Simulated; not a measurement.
## Quasiparticle gap of SrHfO3 (Pm-3m)

Aim: the quasiparticle gap of SrHfO3 (Pm-3m), starting from LDA.

Program: an electronic-structure code. Level of theory: LDA, then G0W0 on it, plane waves, PAW. Results are calculated unless marked as measured.

Most raw output is cut from this account.

In doubt: masses and optical values from hybrid runs of this build are listed as unsure (in some of the runs), which bears on the screening that GW takes from such a start.

### Step 1. The starting structure

Symmetry: Pm-3m, No. 221, cubic system. Conventional cell: a = 4.114 Å, b = 4.114 Å, c = 4.114 Å, α = 90.00°, β = 90.00°, γ = 90.00°. Sr has 12 O at 2.91 Å nearest. Nearest to Hf lie 6 O at 2.06 Å. Nearest to O lie 2 Hf at 2.06 Å and 4 Sr at 2.91 Å. Farther neighbours and most contacts between anions are not listed.

The cell and positions come from the Crystallography Open Database and are kept as given unless a step says otherwise. Spin-orbit coupling is left out unless a step names it. The default PAW set here is soft_1. Its files were made with PBE; for other functionals the partial waves and projectors stay those of PBE.

### Step 2. Bands along the symmetry lines

Levels along a band path and on the mesh show where this functional puts the band edges.

This step: DFT, LDA, plane waves, PAW.

Contents of input.yaml:

```yaml
crystal:
  lattice:
    - [4.1138, 0.0, 0.0]
    - [0.0, 4.1138, 0.0]
    - [0.0, 0.0, 4.1138]
  atoms:
    - { symbol: Sr, position: [0.5, 0.5, 0.5] }
    - { symbol: Hf, position: [0.0, 0.0, 0.0] }
    - { symbol: O, position: [0.5, 0.0, 0.0] }
    - { symbol: O, position: [0.0, 0.5, 0.0] }
    - { symbol: O, position: [0.0, 0.0, 0.5] }
kpoints:
  mp_grid: { grid: [6, 6, 6] }
  band_path:
    path:
      - [[0.0, 0.0, 0.0], [0.0, 0.5, 0.0], [0.5, 0.5, 0.0], [0.0, 0.0, 0.0], [0.5, 0.5, 0.5], [0.0, 0.5, 0.0]]
      - [[0.5, 0.5, 0.5], [0.5, 0.5, 0.0]]
    npoints: 10
hamiltonian:
  xc: lda
  pseudopotentials: { kind: paw, paw: { folder: "./paw" } }
scf:
  occupations: { method: fermi_dirac, width: 0.02 }
  n_extra_bands: 5
output:
  eigenvalues: true
  write_density: true
  write_potential: true
  elf: true
  volumetric_format: npy
```

Command:

```console
$ dft run input.yaml --threads 3 --pin off --max-ram 92160MiB --backend cuda --events-out ev --progress --plain --runs-dir out --devices 1 --max-vram 13GiB
```

Wall time 3.7 s (1 × NVIDIA H100 80GB HBM3 (shared by 6 runs) with 3 threads of AMD EPYC 7R13 (Zen 3), shared host); peak memory 0.94 GiB; 2.7 s of CPU time.

This step gave:

| Quantity | Value |
| --- | --- |
| filled bands | 27 |
| gap | 3.644 eV |
| valence top at | R |
| conduction bottom at | Γ |
| least direct gap | 3.833 eV |

Over mesh and path the gap is 3.644 eV, from k = (0.500, 0.500, 0.500) to k = Γ. The least direct gap found is 3.833 eV, at k = Γ. The program's warnings for this run: pseudo functional mismatch.

Electronic bands along the path, in eV, zero at the top of the highest nominally filled band:

| point | band 24 | band 25 | band 26 | band 27 | band 28 | band 29 | band 30 | band 31 |
| --- | --- | --- | --- | --- | --- | --- | --- | --- |
| Γ | -0.97 | -0.19 | -0.19 | -0.19 | 3.64 | 3.64 | 3.64 | 4.48 |
| halfway | -1.51 | -1.34 | -0.33 | -0.33 | 3.89 | 4.96 | 4.96 | 5.52 |
| X | -2.03 | -1.65 | -0.39 | -0.39 | 4.21 | 6.39 | 6.51 | 6.51 |
| halfway | -1.65 | -1.31 | -0.70 | -0.53 | 5.36 | 6.40 | 6.44 | 7.16 |
| M | -1.41 | -1.41 | -0.86 | -0.07 | 6.44 | 6.44 | 6.71 | 6.95 |
| halfway | -1.53 | -1.22 | -0.63 | -0.58 | 5.13 | 5.14 | 5.34 | 6.34 |
| Γ | -0.97 | -0.19 | -0.19 | -0.19 | 3.64 | 3.64 | 3.64 | 4.48 |
| halfway | -2.54 | -0.80 | -0.80 | -0.51 | 5.53 | 5.53 | 5.86 | 6.58 |
| R | -3.52 | 0.00 | 0.00 | 0.00 | 6.17 | 6.17 | 6.17 | 8.13 |
| halfway | -2.43 | -0.80 | -0.69 | -0.43 | 5.87 | 6.31 | 6.83 | 7.29 |
| X | -2.03 | -1.65 | -0.39 | -0.39 | 4.21 | 6.39 | 6.51 | 6.51 |
| jump to R | -3.52 | 0.00 | 0.00 | 0.00 | 6.17 | 6.17 | 6.17 | 8.13 |
| halfway | -2.58 | -0.57 | -0.57 | -0.04 | 6.45 | 6.50 | 6.50 | 7.51 |
| M | -1.41 | -1.41 | -0.86 | -0.07 | 6.44 | 6.44 | 6.71 | 6.95 |

Electrostatic potential energy in the ac plane at fractional y = 0.000, with atoms of Hf and O within 0.2 Å of it. With pseudopotentials it is smooth inside the atoms' cores, unlike the true potential.

Values in eV, 14 rows by 14 columns, each cell a mean:
```
-12 -18 -19  -5   5 -10 -26 -29 -22  -4   4  -9 -21 -16
-21 -21 -13   0   9   5 -12 -16  -6   8   7  -3 -18 -21
-11  -8   1   8  12  14  13  12  14  14  11   6  -3  -9
  3   5   9  12  14  15  15  15  15  15  13  11   7   4
 -9  -1  11  14  15  15  15  15  15  15  15  14   8  -4
-27 -20   4  14  15  15  15  15  15  15  15  14  -6 -22
-31 -27  -4  14  15  15  14  14  15  15  15  12 -16 -29
-30 -25   0  14  15  15  14  14  15  15  15  13 -12 -26
-15  -7  11  14  15  15  15  15  15  15  15  14   5 -10
  3   7  11  13  14  15  15  15  15  15  14  12   9   5
 -7  -4   3   9  13  14  14  14  14  14  12   8   0  -5
-20 -18  -7   3  11  11   0  -4   4  11   9   1 -13 -19
-15 -20 -18  -4   7  -7 -25 -27 -20  -1   5  -8 -21 -18
 -5 -15 -20  -7   3 -15 -30 -31 -27  -9   3 -11 -21 -12
```
Columns run along a (4.1 Å; values clipped at the 3rd and 97th percentile), rows up along c (4.1 Å). Atoms in or near the plane, at fractional coordinates: Hf at (0.00, 0.00), O at (0.50, 0.00), O at (0.00, 0.50).

Valence density in the ac plane at fractional y = 0.000, with atoms of Hf and O within 0.2 Å of it. It is the smooth field of the valence electrons, not physical close to the nuclei.

Values in e/Å³, 14 rows by 14 columns, each cell a mean:
```
35 19  4  1  1  2  5  6  4  2  1  1  8 24
11  6  1  1  1  1  2  3  2  1  0  1  3  8
 1  1  0  0  0  0  1  1  0  0  0  0  1  1
 1  1  0  0  0  0  0  0  0  0  0  0  0  1
 2  1  1  0  0  0  0  0  0  0  0  0  1  2
 5  3  1  0  0  0  0  0  0  0  0  0  2  4
 8  5  1  0  0  0  0  0  0  0  0  1  3  6
 7  4  1  0  0  0  0  0  0  0  0  1  2  5
 3  2  1  0  0  0  0  0  0  0  0  0  1  2
 1  1  0  0  0  0  0  0  0  0  0  0  1  1
 1  1  0  0  0  0  0  0  0  0  0  0  1  1
 5  3  1  0  0  1  1  1  1  1  0  0  1  4
28 15  3  1  1  2  4  5  3  1  1  1  6 19
51 28  5  1  1  3  7  8  5  2  1  1 11 35
```
Columns run along a (4.1 Å), rows up along c (4.1 Å). Atoms in or near the plane, at fractional coordinates: Hf at (0.00, 0.00), O at (0.50, 0.00), O at (0.00, 0.50).

### Step 3. G0W0 on the 4×4×4 mesh

G0W0 replaces the xc potential by a self-energy built once from the orbitals of the start. Levels are corrected in the window of bands that the input names, at points of the mesh.

This step: G0W0 on LDA, plane waves, PAW.

input.yaml, the sections that differ from step 2:

```yaml
kpoints:
  mp_grid: { grid: [4, 4, 4] }
scf:
  occupations: { method: fixed }
gw:
  n_empty_bands: 551
  ecut_chi: 230.0
  qp_bands: [v2, c2]
  qp_kpoints: band_edges
  screening: { model: contour_deformation }
# crystal, hamiltonian: as in step 2
# output: removed
```

The job ended after 14 s (1 × NVIDIA H100 80GB HBM3 (shared by 6 runs) with 3 threads; peak memory 1.6 GiB).

Numbers from this step:

```
bands summed                                    : 578
RPA ε∞ on this mesh (eigenvalues)               : 4.422, 4.422, 4.422
plane waves in the screening matrix             : 515
q-points in the mesh                            : 64
G0W0 gap over the corrected points              : 5.518 eV
k of the valence top                            : -0.5, -0.5, -0.5
k of the conduction bottom                      : 0, 0, 0
starting gap on the mesh                        : 3.639 eV
Z at the valence top                            : 0.7496
Z at the conduction bottom                      : 0.8249
least direct G0W0 gap over the corrected points : 5.795 eV
```

Over 7 of 10 irreducible mesh points the G0W0 gap is 5.518 eV, from k = (-0.500, -0.500, -0.500) to k = Γ. The LDA gap of this run on the mesh is 3.639 eV. The two states that bound the G0W0 gap lie that far apart at the start, so the correction of the gap is 5.518 − 3.639 = +1.879 eV. The start of this run differs from the step before in mesh (6×6×6 and 4×4×4). The program's warnings for this run: pseudo functional mismatch.

Labels follow the order of the start: v1 is the top filled band, c1 the lowest empty one; levels that stay degenerate share a row, the window can cut a multiplet, doubted levels are not marked in this list, bands outside the window were not corrected, and the list may be a part of the corrected levels. Levels before and after the correction, in eV, zero at the valence-band top of each column:

```csv
,conduction bottom,valence top
Kohn-Sham,3.64,0.00
G0W0,5.52,0.00
```

```
                            level  occupation  energy (eV)
Kohn-Sham                 Γ v2-v1           2       -0.189
Kohn-Sham                 Γ c1-c2           0        3.639
Kohn-Sham  (-0.5 -0.5 -0.5) v2-v1           2        0.000
Kohn-Sham  (-0.5 -0.5 -0.5) c1-c2           0        6.163
     G0W0                 Γ v2-v1           2       -0.277
     G0W0                 Γ c1-c2           0        5.518
     G0W0  (-0.5 -0.5 -0.5) v2-v1           2        0.000
     G0W0  (-0.5 -0.5 -0.5) c1-c2           0        8.093
```

The parts of the quasiparticle energy for the two states that bound the G0W0 gap, in eV on the run's own scale (QP = start + Σx + Σc − Vxc, with Σc at the quasiparticle energy):

| edge | k | band | start | Σx | Σc | Vxc | Z | QP |
| --- | --- | --- | --- | --- | --- | --- | --- | --- |
| valence top | (-0.500, -0.500, -0.500) | 26 | 10.025 | −25.639 | 4.125 | −20.740 | 0.750 | 9.252 |
| conduction bottom | Γ | 28 | 13.664 | −9.761 | −4.666 | −15.533 | 0.825 | 14.770 |

### Step 4. Spin-orbit coupling

This run has two-component orbitals with spin-orbit coupling.

This step: DFT, LDA with spin-orbit coupling, plane waves, PAW.

Contents of input.yaml:

```yaml
crystal:
  lattice:
    - [4.1138, 0.0, 0.0]
    - [0.0, 4.1138, 0.0]
    - [0.0, 0.0, 4.1138]
  atoms:
    - { symbol: Sr, position: [0.5, 0.5, 0.5] }
    - { symbol: Hf, position: [0.0, 0.0, 0.0] }
    - { symbol: O, position: [0.5, 0.0, 0.0] }
    - { symbol: O, position: [0.0, 0.5, 0.0] }
    - { symbol: O, position: [0.0, 0.0, 0.5] }
kpoints:
  mp_grid: { grid: [6, 6, 6] }
  band_path:
    path: [[0.0, 0.0, 0.0], [0.0, 0.5, 0.0], [0.5, 0.5, 0.0], [0.5, 0.5, 0.5]]
    npoints: 1
hamiltonian:
  xc: lda
  pseudopotentials: { kind: paw_fr, paw: { folder: "./paw" } }
scf:
  occupations: { method: fixed }
  n_extra_bands: 10
magnetization:
  noncollinear: true
  spin_orbit: true
output:
  eigenvalues: true
  write_density: true
  write_potential: true
  elf: true
  volumetric_format: npy
```

Run time: 14 s. Hardware: 1 × NVIDIA H100 80GB HBM3 (shared by 6 runs) with 3 threads; peak memory 1 GiB.

Numbers from this step:

```
gap                  : 3.561 eV
valence top at       : R
conduction bottom at : Γ
least direct gap     : 3.650 eV
```

Over mesh and listed points the gap is 3.561 eV, from k = (0.500, 0.500, 0.500) to k = Γ. The least direct gap found is 3.650 eV, at k = Γ. LDA+SOC against LDA: 3.561 − 3.644 = −0.083 eV, with the same mesh, set of files (read in its fully relativistic form for the spin-orbit run) and cutoff, and both edges at the same k points. The spin-orbit run sees mesh and listed points alone, so its gap is an upper bound: the coupling can move an edge off these points, and the change over the zone, its sign included where it is small, is not known. The program's warnings for this run: pseudo functional mismatch.

### Step 5. The runs together

Each gap is the least one over the points named; times are wall times on shared hosts, not benchmarks. A G0W0 time includes the run's own self-consistent start. Runs with listed points see these and the mesh alone, so an edge that moves elsewhere is missed. Rows marked * are further runs, not shown as steps, whose inputs differ from the G0W0 step on the same start in the columns given; solver thresholds can differ too. Symmetry makes (0.500, 0.500, 0.500) and (-0.500, -0.500, -0.500) one point.

```
    level   mesh       files, cutoff    bands summed, screening                           points  gap (eV)               valence top  conduction bottom  least direct gap (eV)   time
      LDA  6×6×6  soft_1 PAW, 420 eV                          -                    mesh and path     3.644     (0.500, 0.500, 0.500)                  Γ                  3.833  3.7 s
  LDA+SOC  6×6×6  soft_1 PAW, 420 eV                          -           mesh and listed points     3.561     (0.500, 0.500, 0.500)                  Γ                  3.650   14 s
G0W0@LDA*  4×4×4  soft_1 PAW, 420 eV                 117, 69 eV  7 of 10 irreducible mesh points     5.390  (-0.500, -0.500, -0.500)                  Γ                  5.645   20 s
G0W0@LDA*  4×4×4  soft_1 PAW, 420 eV                283, 138 eV  7 of 10 irreducible mesh points     5.419  (-0.500, -0.500, -0.500)                  Γ                  5.683   21 s
 G0W0@LDA  4×4×4  soft_1 PAW, 420 eV                578, 230 eV  7 of 10 irreducible mesh points     5.518  (-0.500, -0.500, -0.500)                  Γ                  5.795   14 s
G0W0@LDA*  4×4×4  soft_1 PAW, 420 eV  283, 138 eV, plasmon pole  7 of 10 irreducible mesh points     5.398  (-0.500, -0.500, -0.500)                  Γ                  5.655   24 s
```

### Step 6. Results

```yaml
lda_gap_over_mesh_and_path: 3.644 eV, from k = (0.500, 0.500, 0.500) to k = Γ
g0w0_lda_gap_over_7_of_10_irreducible_mesh_points: 5.518 eV, from k = (-0.500, -0.500, -0.500) to k = Γ
lda_soc_gap_over_mesh_and_listed_points: 3.561 eV
gw_settings: 4×4×4 mesh, 551 empty bands, screening to 230 eV
known_limits: finite bands, screening cutoff and k mesh; no spin-orbit coupling in G0W0
```

Over 7 of 10 irreducible mesh points the G0W0 gap is 5.518 eV, from k = (-0.500, -0.500, -0.500) to k = Γ. The LDA gap of this run on the mesh is 3.639 eV. The two states that bound the G0W0 gap lie that far apart at the start, so the correction of the gap is 5.518 − 3.639 = +1.879 eV. The valence state moves by 9.252 − 10.025 = −0.773 eV and the conduction state by 14.770 − 13.664 = +1.106 eV, on the run's own scale; with 117 bands the edge states move by −0.235 and +1.516 eV, so the split between the edges depends on the bands and cutoff. Both edges that LDA shows over mesh and path lie at k points where levels were corrected. Levels at other points were not corrected, so a lower G0W0 gap elsewhere in the zone is not ruled out. From 117 bands and 69 eV to 578 bands and 230 eV the gap moves by 5.518 − 5.390 = +0.128 eV (rung by rung 5.390, 5.419, 5.518 eV); bands and screening cutoff rise together, so their parts are not told apart. A line in one over the bands through the two highest rungs gives 5.518 + (5.518 − 5.419) × 283 / (578 − 283) = 5.613 eV, and through the pair below 5.419 + (5.419 − 5.390) × 117 / (283 − 117) = 5.439 eV. The two differ by 0.174 eV, not under the 0.030 eV asked, so the law does not hold well over these rungs and the limit is not known. With the plasmon pole model in place of the contour deformation model and all else as in the G0W0@LDA row with 283 bands, the gap differs by 5.398 − 5.419 = −0.021 eV. G0W0 on other starts in this series, not shown as steps and not all at these settings: 6.023 eV on HSE06 (4×4×4, soft_1 PAW, 283 bands, 138 eV) and 6.238 eV on PBE0 (4×4×4, soft_1 PAW, 283 bands, 138 eV). LDA+SOC against LDA: 3.561 − 3.644 = −0.083 eV, with the same mesh, set of files (read in its fully relativistic form for the spin-orbit run) and cutoff, and both edges at the same k points. The spin-orbit run sees mesh and listed points alone, so its gap is an upper bound: the coupling can move an edge off these points, and the change over the zone, its sign included where it is small, is not known. What spin-orbit coupling does to the G0W0 levels was not computed, so no sum with the G0W0 gap is formed. For the G0W0 step: the program's warnings for this run: pseudo functional mismatch. For the further run with 117 bands on the 4×4×4 mesh, the program warns: pseudo functional mismatch. For the further run with 283 bands on the 4×4×4 mesh, the program warns: pseudo functional mismatch. The G0W0 runs are scalar-relativistic. This is the ideal cubic cell; tilts or off-centring, which many perovskites show locally, are not in it. No pair of G0W0 runs that differ in the mesh alone is shown (4×4×4 is a supercell whose nearest images lie 16 Å apart), so the error from the mesh is not known here. G0W0@LDA runs of this series with other atomic data on the same mesh, not shown as steps, give 5.429 eV (hard PAW, 930 eV, 283 bands, screening to 138 eV; the table's row with the same empty bands and screening cutoff has 5.419 eV); where bands and cutoffs differ too, the part of the files is not isolated.

[Paths, hosts, dates, memory and timing lines, banners, echoed tables and standing remarks are left out of the program output.]

[Logs are printed without paths, hosts, clocks, repeated set-up lines and the standing remarks that a program may print on its own settings, such as how far it seeks lower states.]

[Runs of the session that timed out or met a known fault of the program may be left out.]

[Cells called generated may have been cut or substituted from an entry of the Crystallography Open Database or the Materials Project.]

[Hosts, paths, dates, database ids (printed as entryN), source tags and the programs' standing remarks are cut or masked in the printed files.]

[Where an RPA ε∞ is given, it is that of the G0W0 mesh and is not shown converged in it. Names of k-points follow the symmetry that the program found, which can be lower than the space group named. Band edges on a path are those of the sampled points; other points can move an edge, and change direct to indirect where valleys lie close.]

[Hybrid gaps are those of their k-mesh and are not shown converged in it.]
